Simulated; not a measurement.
**BaSnF6 (R-3): F_i (4-fold void), q = 0**

How does the lattice of BaSnF6 (R-3) respond to F_i (4-fold void) at charge 0, and which states lie at the filling edge? The model is a cell of 64 host atoms with 1 F put in.

Method: plane-wave PAW DFT, PBEsol; relaxation and single points of a defect supercell.

## 1. Starting point

The cell holds 65 atoms: 8 Ba, 8 Sn and 49 F. Its edges and angles: a = 9.874 Å, b = 9.874 Å, c = 9.874 Å, α = 97.5°, β = 97.5°, γ = 97.5°. It derives from BaSnF6 (space group R-3). Nearest the centre at fractional (0.370, 0.311, 0.035): F65 at 0.00 Å, F13 at 1.90 Å, F7 at 1.94 Å, F14 at 2.00 Å, F4 at 2.03 Å, Ba49 at 2.22 Å, F40 at 2.27 Å, Sn2 at 2.66 Å.

Structure file:

```xyz
65
Lattice="7.4210 4.2845 4.9054 -7.4210 4.2845 4.9054 0.0000 -8.5691 4.9054" Properties=species:S:1:pos:R:3 pbc="T T T"
Ba    0.0000    0.0000    0.0000
Sn    0.0000    0.0000    3.6791
F     0.3280   -1.5173    2.4463
F     1.1500    1.0427    2.4463
F     1.4780   -0.4746    4.9118
F    -1.1500   -1.0427    4.9118
F    -0.3280    1.5173    4.9118
F    -1.4780    0.4746    2.4463
Ba    0.0000   -4.2845    2.4527
Sn    0.0000   -4.2845    6.1318
F     0.3280   -5.8018    4.8990
F     1.1500   -3.2418    4.8990
F     1.4780   -4.7591    7.3646
F    -1.1500   -5.3272    7.3646
F    -0.3280   -2.7673    7.3646
F    -1.4780   -3.8100    4.8990
Ba   -3.7105    2.1423    2.4527
Sn   -3.7105    2.1423    6.1318
F    -3.3825    0.6250    4.8990
F    -2.5605    3.1850    4.8990
F    -2.2325    1.6677    7.3646
F    -4.8605    1.0996    7.3646
F    -4.0385    3.6596    7.3646
F    -5.1885    2.6168    4.8990
Ba   -3.7105   -2.1423    4.9054
Sn   -3.7105   -2.1423    8.5845
F    -3.3825   -3.6596    7.3518
F    -2.5605   -1.0996    7.3518
F    -2.2325   -2.6168    9.8173
F    -4.8605   -3.1850    9.8173
F    -4.0385   -0.6250    9.8173
F    -5.1885   -1.6677    7.3518
Ba    3.7105    2.1423    2.4527
Sn    3.7105    2.1423    6.1318
F     4.0385    0.6250    4.8990
F     4.8605    3.1850    4.8990
F     5.1885    1.6677    7.3646
F     2.5605    1.0996    7.3646
F     3.3825    3.6596    7.3646
F     2.2325    2.6168    4.8990
Ba    3.7105   -2.1423    4.9054
Sn    3.7105   -2.1423    8.5845
F     4.0385   -3.6596    7.3518
F     4.8605   -1.0996    7.3518
F     5.1885   -2.6168    9.8173
F     2.5605   -3.1850    9.8173
F     3.3825   -0.6250    9.8173
F     2.2325   -1.6677    7.3518
Ba    0.0000    4.2845    4.9054
Sn    0.0000    4.2845    8.5845
F     0.3280    2.7673    7.3518
F     1.1500    5.3272    7.3518
F     1.4780    3.8100    9.8173
F    -1.1500    3.2418    9.8173
F    -0.3280    5.8018    9.8173
F    -1.4780    4.7591    7.3518
Ba    0.0000    0.0000    7.3582
Sn    0.0000    0.0000   11.0372
F     0.3280   -1.5173    9.8045
F     1.1500    1.0427    9.8045
F     1.4780   -0.4746   12.2700
F    -1.1500   -1.0427   12.2700
F    -0.3280    1.5173   12.2700
F    -1.4780    0.4746    9.8045
F     0.4366    2.6145    3.5086
```

Screening for the image-charge correction: ε∞ = (2.44, 2.44, 2.55), ε0 = (10.54, 10.54, 10.08), from a response run on this crystal (DFPT, PBEsol) at that run's own cell.

The cell's shortest repeat is 9.9 Å.

The run is spin-polarised, with the moment locked to 1 μB.

## 2. Relaxation, PBEsol

Each atom starts 0.05 Å or so off its site in a random direction. Forces are taken at one point at (¼, ¼, ¼). The electron count is odd, so at least one spin is unpaired; this run locks the moment at 1 μB.

File q0_M1.relax/input.yaml:

```yaml
crystal:
  lattice:
    - [3.71051528, 2.14226698, 2.45272063]
    - [-3.71051528, 2.14226698, 2.45272063]
    - [0.0, -4.28453401, 2.45272058]
  atoms:
    - { symbol: Ba, position: [0.0, 0.0, 0.0] }
    - { symbol: Sn, position: [0.5, 0.5, 0.5] }
    - { symbol: F, position: [0.25862019, 0.17021854, 0.56854978] }
    - { symbol: F, position: [0.56854978, 0.25862019, 0.17021854] }
    - { symbol: F, position: [0.82978146, 0.43145022, 0.74137981] }
    - { symbol: F, position: [0.43145022, 0.74137981, 0.82978146] }
    - { symbol: F, position: [0.74137981, 0.82978146, 0.43145022] }
    - { symbol: F, position: [0.17021854, 0.56854978, 0.25862019] }
  supercell: [2, 2, 2]
  defects:
    - { interstitial: { symbol: F, position: [0.369532, 0.310699, 0.035007] } }
basis:
  ecutwfc: 420
  xc_grid: 2
hamiltonian:
  xc: pbesol
kpoints:
  mp_grid: { grid: [1, 1, 1], shift: [0.25, 0.25, 0.25] }
magnetization:
  spin_polarized: true
  initial_magnetization: 1
  spin_locking: { lock_magnetization: hard }
scf:
  occupations: { method: fixed }
  max_iter: 60
output:
  forces: true
  charged_corrections:
    epsilon: [2.44, 2.44, 2.55]
    static_epsilon: [10.54, 10.54, 10.08]
relax:
  f_tol: 0.02
  max_steps: 80
  random_displacement: { amplitude: 0.05, seed: 1043 }
checkpoint:
  write: "../q0_M1.relax.run"
  compress: false
  write_wavefunctions: true
  write_every: 100000
```

On the command line:

```
$ dft run input.yaml --threads 4 --pin off --max-ram 7536MiB --backend cpu --events-out ev --progress --plain --runs-dir out
```

Numbers of over 12 decimals in the logs are rounded to 6 here.

What it wrote:

```text
[... repeated set-up lines and file paths are left out, and long positions are rounded to six places ...]
Engine: dft, aarch64-unknown-linux-gnu
Pseudopotentials: kind: paw
Pseudopotential: Ba, paw, valence charge 10, recommended cutoff 420 eV (normal), Ba.paw
Pseudopotential: Sn, paw, valence charge 14, recommended cutoff 420 eV (normal), Sn.paw
Pseudopotential: F, paw, valence charge 7, recommended cutoff 420 eV (normal), F.paw
Functional definition: PBEsol
  exchange = pbesol_x
  correlation = pbesol_c
Crystal: 65 atoms, lattice volume = 935.830 Å³
Basis set: ecut = 420 eV, 18341 PW (Γ), exchange–correlation on 144×144×144 points (8 copies of the dense FFT grid, shifted against one another)
Bands: 333, of which v1, the nominal top of the filled ones, is band 268 counted from 1 (267 counted from 0)
Symmetry: 1 space group operations
k-points: 1
Non-local potential: Ba, projectors of the file, l = 0: 3, l = 1: 2, l = 2: 2, l = 3: 2
Non-local potential: Sn, projectors of the file, l = 0: 2, l = 1: 2, l = 2: 2, l = 3: 2
Non-local potential: F, projectors of the file, l = 0: 2, l = 1: 2, l = 2: 1
PAW form: soft (Blöchl's): semilocal exchange-correlation on the pseudo side does not see the compensation charge
PAW frozen core: Ba, regenerated for the run's functional, and the local potential with it (the file was generated under x = pbe(κ = 0.804, μ = 0.219515), c = pbe(β = 0.066725))
PAW frozen core: Sn, regenerated for the run's functional, and the local potential with it (the file was generated under x = pbe(κ = 0.804, μ = 0.219515), c = pbe(β = 0.066725))
PAW frozen core: F, regenerated for the run's functional, and the local potential with it (the file was generated under x = pbe(κ = 0.804, μ = 0.219515), c = pbe(β = 0.066725))
PAW one-centre angular grid: Ba, 194 points (default); XC on 64 Gauss nodes
PAW one-centre angular grid: Sn, 590 points (default); XC on 64 Gauss nodes
PAW one-centre angular grid: F, 110 points (default); XC on 64 Gauss nodes
Initial density: superposition of atomic densities (chi_scale 0.1, normalization cell, long waves kept (reshape's long-wave potential 0.21 eV rms))
Starting moments: Σ|m| = 1 μB on 65 of 65 sites
Initial wavefunctions: pseudopotential atomic-orbital guess
Functional: x = pbesol(κ = 0.804, μ = 0.123457), c = pbesol(β = 0.046)
SCF iter   1: F=—  HF=-133814.905561 eV  |F-HF|=—  |Δ(HF+E_count)|=         —  Δρ=5.82e-2 (↑5.40e-2 ↓5.82e-2)  dr2=1.05e2  dr2_m=8.96e-1  M=1.000 μB ∫|m|=1.089 μB  β_m=0.30  ethr=3.10e-3  ⟨swp⟩=6.0  Hψ=2507  notcnv=0  defer=120
preconditioner: auto → Resta (q_TF=auto, 2.486 Å⁻¹)  ε∞=3.7  [insulator: Δε(μ)=0.891 eV  Ē_g=16.699 eV  n_scr=230 (ndim 8)  ℏωp=27.7 eV  f_vac=0.000  ε∞_Penn≈3.7]
spin=Collinear: Resta preconditioning applied to the charge; magnetization (m = ρ↑ − ρ↓) channel mixes plain (no charge-response kernel on spin).
SCF iter   2: F=—  HF=-133791.300040 eV  |F-HF|=—  |Δ(HF+E_count)|=    2.36e1  Δρ=2.84e-2 (↑2.60e-2 ↓2.84e-2)  dr2=3.08e1  dr2_m=6.04e-1  M=1.000 μB ∫|m|=1.184 μB  β_m=0.43  ethr=3.10e-3  ⟨swp⟩=4.0  Hψ=1231  notcnv=0  defer=124
SCF iter   3: F=—  HF=-133781.122147 eV  |F-HF|=—  |Δ(HF+E_count)|=    1.02e1  Δρ=1.19e-2 (↑9.96e-3 ↓1.19e-2)  dr2=6.91e0  dr2_m=1.47e-1  M=1.000 μB ∫|m|=1.106 μB  β_m=0.60  ethr=3.10e-3  ⟨swp⟩=3.0  Hψ=1162  notcnv=0  defer=125
SCF iter   4: F=—  HF=-133778.220535 eV  |F-HF|=—  |Δ(HF+E_count)|=    2.90e0  Δρ=7.94e-3 (↑4.89e-3 ↓7.94e-3)  dr2=1.14e0  dr2_m=4.27e-2  M=1.000 μB ∫|m|=1.098 μB  β_m=0.55  ethr=1.29e-3  ⟨swp⟩=3.0  Hψ=1192  notcnv=0  defer=123
SCF iter   5: F=—  HF=-133778.021965 eV  |F-HF|=—  |Δ(HF+E_count)|=   1.99e-1  Δρ=2.64e-3 (↑2.07e-3 ↓2.64e-3)  dr2=1.81e-1  dr2_m=3.96e-3  M=1.000 μB ∫|m|=1.097 μB  β_m=0.67  ethr=2.14e-4  ⟨swp⟩=2.5  Hψ=1242  notcnv=0  defer=127
SCF iter   6: F=—  HF=-133778.040736 eV  |F-HF|=—  |Δ(HF+E_count)|=   1.88e-2  Δρ=1.78e-3 (↑1.43e-3 ↓1.78e-3)  dr2=6.58e-2  dr2_m=1.58e-3  M=1.000 μB ∫|m|=1.099 μB  β_m=0.60  ethr=3.39e-5  ⟨swp⟩=3.0  Hψ=1080  notcnv=0  defer=127
SCF iter   7: F=—  HF=-133778.034578 eV  |F-HF|=—  |Δ(HF+E_count)|=   6.16e-3  Δρ=4.75e-4 (↑3.43e-4 ↓4.75e-4)  dr2=5.17e-3  dr2_m=1.84e-4  M=1.000 μB ∫|m|=1.098 μB  β_m=0.65  ethr=1.23e-5  ⟨swp⟩=3.0  Hψ=1160  notcnv=0  defer=127
SCF iter   8: F=—  HF=-133778.036961 eV  |F-HF|=—  |Δ(HF+E_count)|=   2.38e-3  Δρ=3.16e-4 (↑2.03e-4 ↓3.16e-4)  dr2=1.72e-3  dr2_m=6.27e-5  M=1.000 μB ∫|m|=1.097 μB  β_m=0.59  ethr=9.67e-7  ⟨swp⟩=2.0  Hψ=1136  notcnv=0  defer=127
SCF iter   9: F=—  HF=-133778.037225 eV  |F-HF|=—  |Δ(HF+E_count)|=   2.64e-4  Δρ=8.01e-5 (↑5.98e-5 ↓8.01e-5)  dr2=1.24e-4  dr2_m=5.17e-6  M=1.000 μB ∫|m|=1.097 μB  β_m=0.72  ethr=3.22e-7  ⟨swp⟩=2.0  Hψ=1072  notcnv=0  defer=127
SCF iter  10: F=—  HF=-133778.037386 eV  |F-HF|=—  |Δ(HF+E_count)|=   1.61e-4  Δρ=2.85e-5 (↑2.49e-5 ↓2.85e-5)  dr2=1.77e-5  dr2_m=3.21e-7  M=1.000 μB ∫|m|=1.096 μB  β_m=0.70  ethr=2.32e-8  ⟨swp⟩=2.0  Hψ=1075  notcnv=0  defer=127
SCF iter  11: F=-133778.037393 eV  HF=-133778.037393 eV  |F-HF|=6.70e-7  |Δ(HF+E_count)|=   7.33e-6  Δρ=1.37e-5 (↑1.28e-5 ↓1.37e-5)  dr2=4.13e-6  dr2_m=4.73e-8  M=1.000 μB ∫|m|=1.096 μB  ethr=1.87e-9  ⟨swp⟩=4.0  Hψ=2030  notcnv=0
SCF 1 converged in 11 iterations: F = -133778.037393 eV  dr2 = 4.13e-6
  greatest PAW one-centre occupation: 0.998 electrons in one spin orbital (limit 2), on the Sn atom at site 1 (counted from 0), in its partial waves of l = 2
relax step   1: F+E_penalty+E_count = -133778.03739275 eV  Δ(F+E_penalty+E_count) = +0.000e0 eV  max|allowed force component| = 2.154e0 eV/Å  Δτ_max = 0.0000 Å  (11 SCF iters, dr2 threshold 1.00e-5 eV, accepted)
[... the SCF cycles and remarks between the steps are left out from here to the last step ...]
relax step   2: F+E_penalty+E_count = -133779.65617452 eV  Δ(F+E_penalty+E_count) = -1.619e0 eV  max|allowed force component| = 8.311e-1 eV/Å  Δτ_max = 0.1949 Å  (7 SCF iters, dr2 threshold 1.00e-4 eV, accepted)
relax step   3: F+E_penalty+E_count = -133780.08981684 eV  Δ(F+E_penalty+E_count) = -4.336e-1 eV  max|allowed force component| = 3.783e-1 eV/Å  Δτ_max = 0.2000 Å  (8 SCF iters, dr2 threshold 4.32e-5 eV, accepted)
relax step   4: F+E_penalty+E_count = -133780.21722861 eV  Δ(F+E_penalty+E_count) = -1.274e-1 eV  max|allowed force component| = 2.643e-1 eV/Å  Δτ_max = 0.2000 Å  (8 SCF iters, dr2 threshold 2.13e-5 eV, accepted)
relax step   5: F+E_penalty+E_count = -133780.24942704 eV  Δ(F+E_penalty+E_count) = -3.220e-2 eV  max|allowed force component| = 5.195e-1 eV/Å  Δτ_max = 0.1950 Å  (9 SCF iters, dr2 threshold 1.45e-5 eV, accepted)
relax step   6: F+E_penalty+E_count = -133780.28686449 eV  Δ(F+E_penalty+E_count) = -3.744e-2 eV  max|allowed force component| = 3.673e-1 eV/Å  Δτ_max = 0.2000 Å  (8 SCF iters, dr2 threshold 1.00e-4 eV, accepted)
relax step   7: F+E_penalty+E_count = -133780.31208592 eV  Δ(F+E_penalty+E_count) = -2.522e-2 eV  max|allowed force component| = 2.460e-1 eV/Å  Δτ_max = 0.2000 Å  (8 SCF iters, dr2 threshold 6.74e-5 eV, accepted)
relax step   8: F+E_penalty+E_count = -133780.31931768 eV  Δ(F+E_penalty+E_count) = -7.232e-3 eV  max|allowed force component| = 1.230e-1 eV/Å  Δτ_max = 0.1291 Å  (7 SCF iters, dr2 threshold 2.71e-5 eV, accepted)
relax step   9: F+E_penalty+E_count = -133780.32551009 eV  Δ(F+E_penalty+E_count) = -6.192e-3 eV  max|allowed force component| = 2.899e-2 eV/Å  Δτ_max = 0.0913 Å  (9 SCF iters, dr2 threshold 3.78e-6 eV, accepted)
SCF iter   1: F=—  HF=-133780.321730 eV  |F-HF|=—  |Δ(HF+E_count)|=         —  Δρ=2.13e-3 (↑7.83e-4 ↓2.13e-3)  dr2=1.63e-2  dr2_m=1.11e-2  M=1.000 μB ∫|m|=1.105 μB  β_m=0.30  ethr=2.67e-5  ⟨swp⟩=5.0  Hψ=1434  notcnv=0  defer=127
SCF iter   2: F=—  HF=-133780.323347 eV  |F-HF|=—  |Δ(HF+E_count)|=   1.62e-3  Δρ=1.40e-3 (↑5.61e-4 ↓1.40e-3)  dr2=4.56e-3  dr2_m=5.17e-3  M=1.000 μB ∫|m|=1.105 μB  β_m=0.46  ethr=3.04e-6  ⟨swp⟩=2.0  Hψ=1239  notcnv=0  defer=127
SCF iter   3: F=—  HF=-133780.326060 eV  |F-HF|=—  |Δ(HF+E_count)|=   2.71e-3  Δρ=7.44e-4 (↑2.30e-4 ↓7.44e-4)  dr2=3.32e-3  dr2_m=1.27e-3  M=1.000 μB ∫|m|=1.105 μB  β_m=0.47  ethr=8.53e-7  ⟨swp⟩=2.0  Hψ=1075  notcnv=0  defer=119
SCF iter   4: F=—  HF=-133780.326392 eV  |F-HF|=—  |Δ(HF+E_count)|=   3.32e-4  Δρ=8.70e-5 (↑4.98e-5 ↓8.70e-5)  dr2=5.78e-5  dr2_m=1.93e-5  M=1.000 μB ∫|m|=1.105 μB  β_m=0.57  ethr=6.21e-7  ⟨swp⟩=2.0  Hψ=1074  notcnv=0  defer=115
SCF iter   5: F=—  HF=-133780.326800 eV  |F-HF|=—  |Δ(HF+E_count)|=   4.08e-4  Δρ=4.07e-5 (↑2.26e-5 ↓4.07e-5)  dr2=1.78e-5  dr2_m=3.19e-6  M=1.000 μB ∫|m|=1.105 μB  β_m=0.59  ethr=1.08e-8  ⟨swp⟩=2.0  Hψ=1071  notcnv=0  defer=114
SCF iter   6: F=—  HF=-133780.326800 eV  |F-HF|=—  |Δ(HF+E_count)|=   1.43e-7  Δρ=1.55e-5 (↑7.15e-6 ↓1.55e-5)  dr2=2.79e-6  dr2_m=4.85e-7  M=1.000 μB ∫|m|=1.105 μB  β_m=0.64  ethr=3.33e-9  ⟨swp⟩=2.0  Hψ=1071  notcnv=0  defer=114
SCF iter   7: F=—  HF=-133780.326800 eV  |F-HF|=—  |Δ(HF+E_count)|=   2.88e-7  Δρ=6.64e-6 (↑3.86e-6 ↓6.64e-6)  dr2=7.38e-7  dr2_m=5.80e-8  M=1.000 μB ∫|m|=1.105 μB  β_m=0.62  ethr=5.21e-10  ⟨swp⟩=2.0  Hψ=1071  notcnv=0  defer=114
iter 8 did not close the SCF: its close was put off for a magnetic moment that had not settled (scf_convergence_deferred on its scf_iter line)
SCF iter   8: F=-133780.326800 eV  HF=-133780.326800 eV  |F-HF|=7.63e-9  |Δ(HF+E_count)|=   5.07e-8  Δρ=2.12e-6 (↑1.35e-6 ↓2.12e-6)  dr2=7.56e-8  dr2_m=5.36e-9  M=1.000 μB ∫|m|=1.105 μB  β_m=0.68  ethr=1.87e-11  ⟨swp⟩=3.0  Hψ=2308  notcnv=0
SCF iter   9: F=-133780.326800 eV  HF=-133780.326800 eV  |F-HF|=1.14e-8  |Δ(HF+E_count)|=   2.39e-8  Δρ=1.16e-6 (↑7.92e-7 ↓1.16e-6)  dr2=2.34e-8  dr2_m=1.23e-9  M=1.000 μB ∫|m|=1.105 μB  ethr=1.41e-11  ⟨swp⟩=2.0  Hψ=1885  notcnv=0
SCF 10 converged in 9 iterations: F = -133780.326800 eV  dr2 = 2.34e-8
relax step  10: F+E_penalty+E_count = -133780.32680014 eV  Δ(F+E_penalty+E_count) = -1.290e-3 eV  max|allowed force component| = 1.877e-2 eV/Å  Δτ_max = 0.0254 Å  (9 SCF iters, accepted)
NSCF: frozen V_eff on 1 k-points
the band table was solved once a step of the walk had ended and its energy, with any forces and stress, was formed, with the checks that follow a solve (2977 applications of the Hamiltonian). They found nothing against the state; [...]
SCF converged after 9 iterations
Stability checked in part: among states of this total moment the steps that led to this state did not find it unstable. No probe was made; neither looks for a lower state of another moment (fixed_total_moment; see scf.lower_state_search)
Magnetization: 1.0000 μB (268.0000 up, 267.0000 down)
Absolute magnetization: 1.1069 μB (∫|ρ↑−ρ↓|, with the PAW one-centre terms)
Spin contamination: 0.0021 ħ² per cell (⟨S²⟩ above its minimum at these occupations)
Per-site moments (μB) at R_I (Å): [(0.000151977, 1.115377), (-0.00176442, 0.811488), (0.00452905, 0.819515), [... 62 left out ...]
Free energy (F): -133780.326800 eV
Harris-Foulkes:  -133780.326800 eV  (|F-HF|=1.14e-8)
Internal energy: -133780.326800 eV  (E = F + TS)
E sigma→0 (E₀):  -133780.326800 eV
Fermi energy:    3.469367 (↑ 3.465367, ↓ 3.469367) eV
--- Per-component energies (eV) ---
  E_band       = -2796.520203
  E_kinetic    = 12961.045290
  E_local      = -40584.343038  (includes V_loc(G=0)·N_el)
  E_nonlocal   = 3864.266632
  E_hartree    = 17139.526297
  E_xc         = -8191.453371
  E_vxc        = -6797.503852  (∫ρ·V_xc dr)
  E_paw        = -83236.885479  (= ΣΔE_a)
  E_vpaw       = -6519.136027  (= ΣTr[D̂ρ^β])
  E_aug_tail   = 0.099221  (compensation charges beyond the density's cutoff)
  E_ewald      = -35738.152225
  E_core_change = 5.569872  (= ΣΔE_core)
  E_smearing   = -0.000000  (= −TS)
  E_closure    = -0.000000  (closes the sum)
  Σ components = -133780.326800   (vs F -133780.326800, Δ=0.00e0)
--- Forces (eV/Å), atoms counted from 1 ---
  atom   1  Ba     0.00002179     0.00113988    -0.00133234
  atom   2  Sn    -0.00080392    -0.01435886    -0.00423646
  [... 1 atom left out ...]
  atom   4  F      0.00358941     0.00593048     0.00201598
  [... 2 atoms left out ...]
  atom   7  F     -0.00853043    -0.00251596    -0.00950711
  atom   8  F      0.00081009     0.00071189    -0.00250455
  [... 1 atom left out ...]
  atom  10  Sn    -0.00161123     0.00691620     0.00259484
  [... 2 atoms left out ...]
  atom  13  F      0.00083904    -0.00646678     0.00405107
  atom  14  F      0.00219670    -0.00230834     0.00293401
  [... 25 atoms left out ...]
  atom  40  F     -0.00247238     0.00043357    -0.00189897
  [... 8 atoms left out ...]
  atom  49  Ba     0.00039262     0.00466451     0.00236544
  [... 15 atoms left out ...]
  atom  65  F      0.00749714     0.01877115     0.00362466
  max |Σ_I F_I| component: 5.47e-5 eV/Å
--- Band table (eV) ---
  k-point 0 ↑: bands = ["-19.5604", "-19.5363", "-19.5133", "-19.4971", [... 325 left out ...] "15.0419", "15.2229", "15.2974", "15.3778"]
  k-point 0 ↓: bands = ["-19.5569", "-19.5281", "-19.5111", "-19.4944", [... 325 left out ...] "15.0479", "15.2259", "15.2986", "15.3862"]
--- Relaxed structure (10 steps of the walk, 10 accepted, 0 SCFs on fresh bases) ---
  F+E_penalty+E_count = -133780.32680014 eV   max|allowed force component| = 1.877e-2 eV/Å
  atoms:
    - { symbol: Ba, position: [0.001613, -0.004176, 0.000154] }
    - { symbol: Sn, position: [0.243396, 0.247529, 0.250151] }
    [... 1 atom left out ...]
    - { symbol: F, position: [0.268408, 0.104688, 0.092228] }
    [... 2 atoms left out ...]
    - { symbol: F, position: [0.333392, 0.463057, 0.279331] }
    - { symbol: F, position: [0.083447, 0.282989, 0.126090] }
    [... 1 atom left out ...]
    - { symbol: Sn, position: [0.246622, 0.248096, 0.747112] }
    [... 2 atoms left out ...]
    - { symbol: F, position: [0.409874, 0.216331, 0.872353] }
    - { symbol: F, position: [0.201760, 0.372783, 0.901652] }
    [... 25 atoms left out ...]
    - { symbol: F, position: [0.599059, 0.280861, 0.116050] }
    [... 8 atoms left out ...]
    - { symbol: Ba, position: [0.509486, 0.506873, -0.013881] }
    [... 15 atoms left out ...]
    - { symbol: F, position: [0.366875, 0.341000, 0.119480] }
```

Run time: 7.6 min. Hardware: 4 threads of Arm Neoverse V1, shared host; peak memory 3.4 GiB.

Step by step:

```csv
step,energy less that of the first step (eV),largest force component (eV/Å)
1,0.0000,2.1542
2,-1.6188,0.8311
3,-2.0524,0.3783
4,-2.1798,0.2643
5,-2.2120,0.5195
6,-2.2495,0.3673
7,-2.2747,0.2460
8,-2.2819,0.1230
9,-2.2881,0.0290
10,-2.2894,0.0188
```

The atoms that moved most (Å, from the sites as typed, ahead of the random displacement, the mean shift of all atoms taken out):

```
atom      dx      dy      dz  length
  F7  -0.633  -0.492   0.365   0.881
 F65  -0.243  -0.599   0.550   0.849
  F6  -0.007  -0.237  -0.211   0.317
  F4   0.066  -0.228  -0.164   0.288
 F40   0.130   0.165  -0.013   0.211
Ba49   0.021   0.196   0.012   0.197
 F14  -0.118   0.069  -0.123   0.184
  F5  -0.081   0.106   0.038   0.138
```

The largest force component ends at 0.0188 eV/Å, within the tolerance of 0.02 eV/Å. The energy fell by 2.29 eV, counted from the randomly displaced start.

Neighbours of F65 at the end:

```
atom  distance (Å)
  F7         1.949
 Sn2         2.104
  F4         2.375
 F40         2.445
 F14         2.604
Ba49         2.616
 F13         2.697
  F8         2.794
  F5         2.816
```

[end of part 1 of 2]

[Logs are printed without paths, hosts, clocks, repeated set-up lines and the standing remarks that a program may print on its own settings, such as how far it seeks lower states.]

[Hosts, paths, dates, database ids (printed as entryN), source tags and the programs' standing remarks are cut or masked in the printed files.]

[A defect's name tells the site on which it was built; relaxed atoms can leave that site.]

[For some hosts the program warned that the k-mesh of the response run may be too coarse for force constants and the static dielectric constant; such warnings are not shown here.]
